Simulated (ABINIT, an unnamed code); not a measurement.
An input for ABINIT 10.8.3 (LiBr (P6_3mc)):

```
acell 3*1.0 Angstrom
rprim 
  4.139870978409 -0.000000000002 0.000000000000
  -2.069935489203 3.585233435693 0.000000000000
  0.000000000000 0.000000000000 6.693291490000
ntypat 2
znucl 3 35
natom 4
typat 1 1 2 2
xred 
  0.666666666667 0.333333333333 0.876875240000
  0.333333333333 0.666666666667 0.376875240000
  0.666666666667 0.333333333333 0.498122760000
  0.333333333333 0.666666666667 0.998122760000
pp_dirpath "pseudos"
pseudos "Li.upf, Br.upf"
ecut 33
ngkpt 3 3 2
nshiftk 1
shiftk 0 0 0
kptopt 1
chksymbreak 0
istwfk *1
occopt 1
irdwfk 1
optdriver 99
bs_calctype 1
mbpt_sciss 2.371 eV
bs_loband 5
nband 18
bs_exchange_term 1
bs_coulomb_term 21
bs_coupling 0
bs_algorithm 2
bs_freq_mesh 0 13 0.1 eV
zcut 0.15 eV
ecuteps 3.6
ecutwfn 16.5
inclvkb 2
mdf_epsinf 2.85
irdden 1
bs_haydock_niter 300
bs_haydock_tol -0.02 0
indata_prefix "in"
outdata_prefix "out"
tmpdata_prefix "tmp"
```

```sh
OMP_NUM_THREADS=1 mpirun -n 4 abinit run.abi > log
```

**Question.** Estimate wall time and host memory on 4 MPI ranks of AMD EPYC 7571, shared host.

It took 52 s; on shared hardware allow 26 s to 1.7 min. Peak host memory was 0.4 GiB.

The kernel grows as the square of the matrix size, and full diagonalisation as its cube.

[Paths, hosts, dates, memory and timing lines, banners, echoed tables and standing remarks are left out of the program output.]

[Logs are printed without paths, hosts, clocks, repeated set-up lines and the standing remarks that a program may print on its own settings, such as how far it seeks lower states.]

[Runs of the session that timed out or met a known fault of the program may be left out.]

[Hosts, paths, dates, database ids (printed as entryN), source tags and the programs' standing remarks are cut or masked in the printed files.]

[G0W0 gaps are taken among the corrected bands and points alone; a level outside them can change the order at an edge.]

[Where the unnamed code stands beside ABINIT at settings called matched, ABINIT's density can come from a denser mesh and the files from another edition; pairs whose starting gaps differed by over 0.03 eV were left out, so agreement reads better than it is.]
